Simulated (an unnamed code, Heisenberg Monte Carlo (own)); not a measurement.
## From J_ij to an ordering temperature, by hand: GdClO

Given the computed couplings of GdClO, work out by hand what they imply, and check the program's own numbers.

Calculated with the unnamed code; LDA with U = 7.8 eV on Gd f; plane-wave spin-polarised DFT, collinear, default PAW files, exchange couplings from one run's states.

In doubt: couplings from runs with rigid moments are approximate, which bears on exchange couplings and what follows from them.

## Step 1: Set-up

The structure is tetragonal, space group P4/nmm (No. 129). Conventional cell: a = 3.943 Å, b = 3.943 Å, c = 6.718 Å, α = 90.00°, β = 90.00°, γ = 90.00°. Nearest to Gd lie 4 O at 2.28 Å and 6 Cl at 3.07 to 3.64 Å and 4 Gd at 3.61 Å. Nearest to Cl lie 6 Gd at 3.07 to 3.64 Å. Nearest to O lie 4 Gd at 2.28 Å. Farther neighbours and most contacts between anions are not listed.

## Step 2: Given

Input file input.yaml:

```yaml
crystal:
  lattice:
    - [3.94284455, 0.0, 0.0]
    - [0.0, 3.94284455, 0.0]
    - [0.0, 0.0, 13.43603374]
  atoms:
    - { symbol: Gd, position: [0.0, 0.5, 0.41439021], spin: 6.9 }
    - { symbol: Gd, position: [0.0, 0.5, 0.91439021], spin: -6.9 }
    - { symbol: Gd, position: [0.5, 0.0, 0.08560979], spin: 6.9 }
    - { symbol: Gd, position: [0.5, 0.0, 0.58560979], spin: -6.9 }
    - { symbol: Cl, position: [0.5, 0.0, 0.314365075] }
    - { symbol: Cl, position: [0.5, 0.0, 0.814365075] }
    - { symbol: Cl, position: [0.0, 0.5, 0.185634925] }
    - { symbol: Cl, position: [0.0, 0.5, 0.685634925] }
    - { symbol: O, position: [0.0, 0.0, 0.0] }
    - { symbol: O, position: [0.0, 0.0, 0.5] }
    - { symbol: O, position: [0.5, 0.5, 0.0] }
    - { symbol: O, position: [0.5, 0.5, 0.5] }
magnetization:
  spin_polarized: true
kpoints:
  mp_grid: { grid: [6, 6, 2] }
  band_path:
    path:
      - [0.0, 0.0, 0.0]
      - [0.0, 0.5, 0.0]
      - [0.5, 0.5, 0.0]
      - [0.0, 0.0, 0.0]
      - [0.0, 0.0, 0.5]
      - [0.0, 0.5, 0.5]
      - [0.5, 0.5, 0.5]
    npoints: 11
hamiltonian:
  xc: lda
  hubbard:
    sites: [{ species: Gd, l: f, u_eff: 7.8 }]
    projectors: ortho-atomic
scf:
  occupations: { method: fermi_dirac, width: 0.05 }
  lower_state_search: "off"
output:
  write_bands: true
  eigenstates:
    nscf_kmesh: { grid: [6, 6, 2] }
    top_band: c186
    exchange_couplings: { magnetic: [{ species: Gd }], moments: constrained }
checkpoint:
  read: ground.run
```

On the command line:

```bash
$ dft run input.yaml --threads 4 --pin off --max-ram 8192MiB --backend cpu --events-out ev --progress --plain --runs-dir out
```

Numbers of over 12 decimals in the logs are rounded to 6 here.

Output:

```text
[...]
k-point 1 ↑: bands = [... 58 lower, 8.7711, 8.7711, 8.7955, 8.7955, 13.7889, 13.8684, 13.9517, 14.0045, ... 25 higher]
  k-point 2 ↑: bands = [... 58 lower, 8.4802, 8.6060, 8.6841, 8.7739, 14.0251, 14.0969, 14.1961, 14.2887, ... 25 higher]
  k-point 19 ↓: bands = [... 58 lower, 8.3488, 8.3488, 8.3566, 8.3566, 14.3852, 14.3852, 14.8019, 14.8019, ... 25 higher]
Occupation matrices written to <dir>
[key lines of the parts left out:]
SCF converged after 2 iterations
Magnetization: 0.0000 μB (62.0000 up, 62.0000 down)
Free energy (F): -42931.006533 eV
Fermi energy:    11.267558 eV
```

The job ended after 3.6 min (4 threads of AMD EPYC 7B13 (Zen 3), shared host; peak memory 2.9 GiB; 14 min of CPU time).

This run about the antiferromagnetic state, at constrained moments, gave the couplings below. The convention is E = −Σ J_ij e_i·e_j over ordered pairs of unit vectors, so every pair counts twice and J > 0 favours parallel moments. The Gd atoms that carry the moments see the same couplings, so one of them stands for all; s is +1 for neighbours whose moment is parallel in this state and −1 for opposed ones.

```csv
distance (Å),neighbours z,s,J (meV)
3.61,4,-1,-0.182
3.94,4,+1,-0.0406
5.22,4,+1,0.028
5.58,4,+1,-0.00809
6.65,8,-1,0.00219
6.72,2,-1,0.0104
7.64,8,+1,0.00013
7.79,8,-1,-0.00224
```

Shells beyond 7.79 Å are left out: from this cut on the running sum stays, over the next shells, within 2.5 % of the sum out to 10.4 Å, so closeness to the program's value is partly built in; the exercise shows the formula.

## Step 3: Mean-field temperature

In mean field each spin sees h = 2 J₀ m along its own direction, with J₀ = Σ z s J (the 2 comes from counting each pair twice). For classical unit spins m = coth x − 1/x with x = h/k_BT, which is x/3 for small x, so order sets in at k_BT = 2 J₀/3.

| distance (Å) | z × s × J | term (meV) | running J₀ (meV) | 2 J₀/3k_B (K) |
| --- | --- | --- | --- | --- |
| 3.61 | 4 × (-1) × (-0.182) | 0.728 | 0.728 | 5.63 |
| 3.94 | 4 × (+1) × (-0.0406) | -0.162 | 0.566 | 4.38 |
| 5.22 | 4 × (+1) × (0.028) | 0.112 | 0.678 | 5.24 |
| 5.58 | 4 × (+1) × (-0.00809) | -0.0324 | 0.645 | 4.99 |
| 6.65 | 8 × (-1) × (0.00219) | -0.0175 | 0.628 | 4.86 |
| 6.72 | 2 × (-1) × (0.0104) | -0.0208 | 0.607 | 4.70 |
| 7.64 | 8 × (+1) × (0.00013) | 0.00104 | 0.608 | 4.70 |
| 7.79 | 8 × (-1) × (-0.00224) | 0.0179 | 0.626 | 4.84 |

With k_B = 0.08617 meV/K: T = 2 × 0.6259 / (3 × 0.08617) = 4.84 K. The program, summing all shells, gives 4.86 K.

## Step 4: A check against total energies

The energy of a collinear order is −Σ z s J a spin, with the signs s of that order. Summed by program over every pair out to 10.4 Å, against the free energies of self-consistent runs at a smearing of 0.05 eV (meV a magnetic atom, above «antiferro q=(0,0,1/2) +−+−»; q in fractions of the reciprocal vectors of the smallest cell):

| typed order | from the couplings | self-consistent | largest moment (μB) |
| --- | --- | --- | --- |
| antiferro +− | 0.211 | 0.197 | 6.85 |
| antiferro q=(0,1/2,0) +−+− | 0.575 | 0.490 | 6.86 |
| ferro ++ | 1.42 | 1.45 | 6.85 |

## Step 5: What came out

```yaml
j0_from_the_table: 0.626 meV
mean_field_temperature_by_hand: 4.84 K
mean_field_temperature_of_the_program: 4.86 K
```

**Reading.** The table gives J₀ = 0.626 meV and a mean-field temperature of 4.84 K, 0.32 % from the program's value. Summed by distance, the neighbours at 3.61 Å support the order most, with 0.728 meV. The negative terms, 4 of 8, work against the order and lower J₀ by 0.233 meV together. The couplings miss the energies of the other orders by up to 17 %; leaving out the last 1 Å of pairs moves the sums by under 0.01 meV. Fluctuations lower the estimate: 2.51 K by Tyablikov, 2.73 K by Monte Carlo (own code), smoothed heat-capacity peak and 3.01 K by its susceptibility peak, against 4.86 K in mean field.

To bear in mind: In sibling runs with other settings (the kind of rotation and strain; 7 of 7 at rigid moments) the mean-field temperature, where this order stays the lowest by its couplings, runs from 4.25 to 6.11 K. This exercise is set only for crystals whose listed pairs give the program's mean-field value within 4 %, so that agreement is no test of the method. Temperatures are for classical spins of fixed length. Couplings of f moments are uncertain: rigid ones can be several times the constrained ones, and both can miss. The cell is a computed entry of a database, at its computed volume; whether it is the phase that this substance takes at low temperature was not checked, so the results belong to this structure alone. The program's own search for lower states was off in the run that this rests on. The 4f shell is half filled, so it carries no orbital moment to first order.

[Logs and program files are shortened in this print: banners, set-up blocks, solver, clock and traceback lines can be left out without a mark of their own.]

[Logs are printed without paths, hosts, clocks, repeated set-up lines and the standing remarks that a program may print on its own settings, such as how far it seeks lower states.]

[Hosts, paths, dates, database ids (printed as entryN), source tags and the programs' standing remarks are cut or masked in the printed files.]

[Where a cell is said to come from a database of computed structures, the database is the Materials Project.]
